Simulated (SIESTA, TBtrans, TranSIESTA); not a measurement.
# Green-function transport: point contact of two Rh(111) tips, apexes (Rh and Rh) 3.06 Å apart as built, 3 x 3 cell (relaxed at zero bias, lead layers held), part 4 of 4

The experiment to be met: low-temperature conductance histograms of Rh, Pd, Ir and Pt show a single peak, centred between 1.5 and 2.5 G0, taken as a one-atom contact (Quantum properties of atomic-sized conductors (review, 2002), arXiv cond-mat/0208239). Which level of theory is enough for the transmission of point contact of two Rh(111) tips, apexes (Rh and Rh) 3.06 Å apart as built, 3 x 3 cell (relaxed at zero bias, lead layers held)? The current runs along the third cell vector; the first and last atoms are layers of the leads.

SIESTA 5.4.2, TBtrans 5.4.2 and TranSIESTA 5.4.2; PBE, numerical atomic orbitals (SZP), PseudoDojo norm-conserving files converted to PSML; other levels are named step by step (the session's first sound run).

So far, conductance (G₀): step 5 (transmission at zero bias, case PBE, SZP, periodic) 1.17; step 7 (case basis SZ) 0.996; step 9 (case basis DZP) 1.12; step 11 (LDA PseudoDojo norm-conserving, case functional LDA) 1.17; step 12 (case transverse k mesh 1×1) 0.940.

## 14. Transmission at zero bias

This step: PBE, numerical atomic orbitals (SZP), PseudoDojo norm-conserving files converted to PSML; open system by non-equilibrium Green functions (TBtrans 5.4.2).

Contents of TBT.fdf:

```
TS.Voltage 0 eV
%block TBT.k
  4 0 0 0.0
  0 4 0 0.0
  0 0 1 0.0
%endblock TBT.k
%block TBT.Contour.line
  from -1.02 eV to 1.02 eV
  delta 0.04 eV
  method mid-rule
%endblock TBT.Contour.line
TBT.T.Bulk true
TBT.DOS.Gf true
TBT.T.Eig 5
TBT.Elecs.Eta 0.0001 eV
%include DEV.fdf
```

The run is started by

```bash
OMP_NUM_THREADS=1 mpirun -n 8 tbtrans TBT.fdf > open.tbt0.out
```

Log:

```text
[set-up: chosen lines alone; mixer, timer, moment and ruler lines and repeats of a warning are left out throughout]
                           *  WELCOME TO TBtrans  *
reinit: Reading from file TBT.fdf
reinit: System Label: DEV
tbt: Number of transport k-points = 10
tbt: Electronic temperature (reference)             =  300.0000 K
tbt: No applied bias
tbt:           >> Electrodes <<
tbt: >> Left
tbt:   Chemical shift                               =    0.000000 eV
tbt:   Electronic temperature                       =  300.000000 K
tbt:   Electrode self-energy imaginary Eta          =  0.1000E-03 eV
tbt: >> Right
tbt:   Chemical shift                               =    0.000000 eV
tbt:   Electronic temperature                       =  300.000000 K
tbt:   Electrode self-energy imaginary Eta          =  0.1000E-03 eV
ts:              >> TBtrans contour <<
 Left principal cell is perfect!
 Right principal cell is perfect!
Region (17): [A]-device
  [ 28 -- 44 ]
  [ 1 -- 27 ]
  [ 28 -- 32 ]
  [ 45 -- 71 ]
  [ 32 -- 44 ]
Region (2): [TRI] device region
tbt: [memory] sum of electrode and sparse: 34.107 MB
tbt: Estimated file size of DEV.TBT.nc: 1.822 MB
[...]
Currents (ensure entire Fermi function window):
Left -> Right, V [V] / I [A]:  0.00000     V /  0.00000     A
Left -> Right, V [V] / P [W]:  0.00000     V /  0.00000     W
```

Run time: 4.5 min. Hardware: 8 MPI ranks of Arm Neoverse V2, shared host; peak memory 0.84 GiB.

The run finished with changed settings (negf = true); it serves as a test.

The cycle met its tolerances with 1.0 electrons too many, so this case is not a sound solution and its transmission is not used. The charge balance is the check that shows it.

Side by side:

| quantity | this run | sound run | difference |
| --- | --- | --- | --- |
| transmission at the Fermi level | 1.2006 | 1.1437 | 0.0570 |
| conductance (G₀) | 1.2335 | 1.1660 | 0.0676 |

The two runs differ clearly in the conductance: 1.23 G₀ against 1.17 G₀.

## 15. Levels compared

This step: transmission of one junction over levels of basis, functional and code, with cost (SIESTA post-processed).

The levels are set side by side. They share one geometry, unless a row names other leads, so they differ by the settings that each row names.

Times from shared hosts; unsound rungs are left out. Ladder, by row:

| level | program | T at E_F, sum over listed spins | conductance (G0) | r.m.s. of T(E) from the first row | core-minutes, all zero-bias steps |
| --- | --- | --- | --- | --- | --- |
| PBE, SZP, periodic | TBtrans | 1.144 | 1.166 | 0 | 103.4 |
| basis SZ | TBtrans | 0.9913 | 0.996 | 0.3579 | 51.96 |
| basis DZP | TBtrans | 1.098 | 1.117 | 0.05094 | 298.8 |
| functional LDA | TBtrans | 1.138 | 1.17 | 0.05792 | 102.4 |
| transverse k mesh 1×1 | TBtrans | 0.9321 | 0.9396 | 0.5132 | 71.83 |

1e-10 stands for smaller values and for energies where a level's lead has no channel. The transmission by energy, zero at the Fermi level:

| energy (eV) | PBE, SZP, periodic | basis SZ | basis DZP | functional LDA | transverse k mesh 1×1 |
| --- | --- | --- | --- | --- | --- |
| -1.000 | 0.950 | 0.982 | 0.978 | 0.923 | 0.488 |
| -0.840 | 1.02 | 0.986 | 1.01 | 1.01 | 0.629 |
| -0.720 | 0.916 | 0.808 | 0.912 | 0.894 | 0.308 |
| -0.640 | 1.11 | 0.948 | 1.11 | 1.12 | 0.243 |
| -0.560 | 0.962 | 0.941 | 0.966 | 0.979 | 0.481 |
| -0.440 | 1.04 | 1.23 | 1.04 | 1.00 | 0.821 |
| -0.320 | 1.32 | 1.04 | 1.17 | 1.31 | 1.53 |
| -0.280 | 1.16 | 0.987 | 0.996 | 1.32 | 0.815 |
| -0.160 | 1.09 | 0.991 | 1.03 | 1.13 | 0.862 |
| 0.000 | 1.14 | 0.991 | 1.10 | 1.14 | 0.932 |
| 0.160 | 1.66 | 0.972 | 1.62 | 1.71 | 1.28 |
| 0.280 | 2.43 | 1.93 | 2.39 | 2.53 | 2.02 |
| 0.320 | 2.57 | 2.07 | 2.53 | 2.59 | 2.42 |
| 0.440 | 2.27 | 1.02 | 2.24 | 2.08 | 2.97 |
| 0.560 | 1.14 | 0.882 | 1.13 | 1.10 | 1.69 |
| 0.720 | 1.03 | 0.910 | 1.04 | 1.03 | 0.875 |
| 0.840 | 0.940 | 0.874 | 0.965 | 0.944 | 0.0501 |
| 1.000 | 0.912 | 0.826 | 0.903 | 0.926 | 0.388 |

## 16. Summary of results

| Property | Result |
| --- | --- |
| conductance, PBE, SZP, periodic | 1.17 G₀ |
| conductance, basis SZ | 0.996 G₀ |
| conductance, basis DZP | 1.12 G₀ |
| conductance, functional LDA | 1.17 G₀ |
| conductance, transverse k mesh 1×1 | 0.940 G₀ |
| largest force component left on a free atom in the relaxation shown, at its settings | 0.0204 eV/Å |

In words: With T(E) at one k-point, a test of sampling and no level, the conductance is 0.940 G0. The conductance is 1.12 G0 by basis DZP and spans 0.996 (basis SZ) to 1.17 G0 (functional LDA) over the 4 levels of the ladder counted here; side tests aren't counted. So the choice matters moderately. Against the experiment, the case PBE, SZP, periodic gives 1.17 G0, which is lower; 0 of the 5 cases fall between 1.5 and 2.5 G0. A histogram averages over many geometries, of which this is one. Among rungs that give a conductance the cost spans 52 to 299 core-minutes on shared hosts, where costs within about 30 % count as alike and the number of cycles enters too; among the ladder's rungs the cheapest within 10 % of the conductance by PBE, SZP, periodic is functional LDA or PBE, SZP, periodic, a match at the Fermi level that need not hold over the whole curve. The lower face lies in the electrode layer itself, so the junction's own Hamiltonian is kept there and the leads enter by their self-energies alone. In the case transverse k mesh 1×1 T(E) doesn't run one way near the Fermi level; it lies from 0.82 to 1.2 within 0.08 eV. T(E) is not on one transverse mesh throughout (4×4 and 1×1), so differences between cases hold the meshes' errors too. After the relaxation the apexes stand 3.29 Å apart. Of the session's 20 records, 6 are not shown: repeated electrode runs and relaxations, cycles of the same form as earlier ones, some side tests of settings, or summaries that rest on unsound runs.

[Logs are printed without paths, hosts, clocks, repeated set-up lines and the standing remarks that a program may print on its own settings, such as how far it seeks lower states.]

[Hosts, paths, dates, database ids (printed as entryN), source tags and the programs' standing remarks are cut or masked in the printed files.]

[The hand estimate by Mott's formula is printed only where it lies within 25 % of the full integral.]
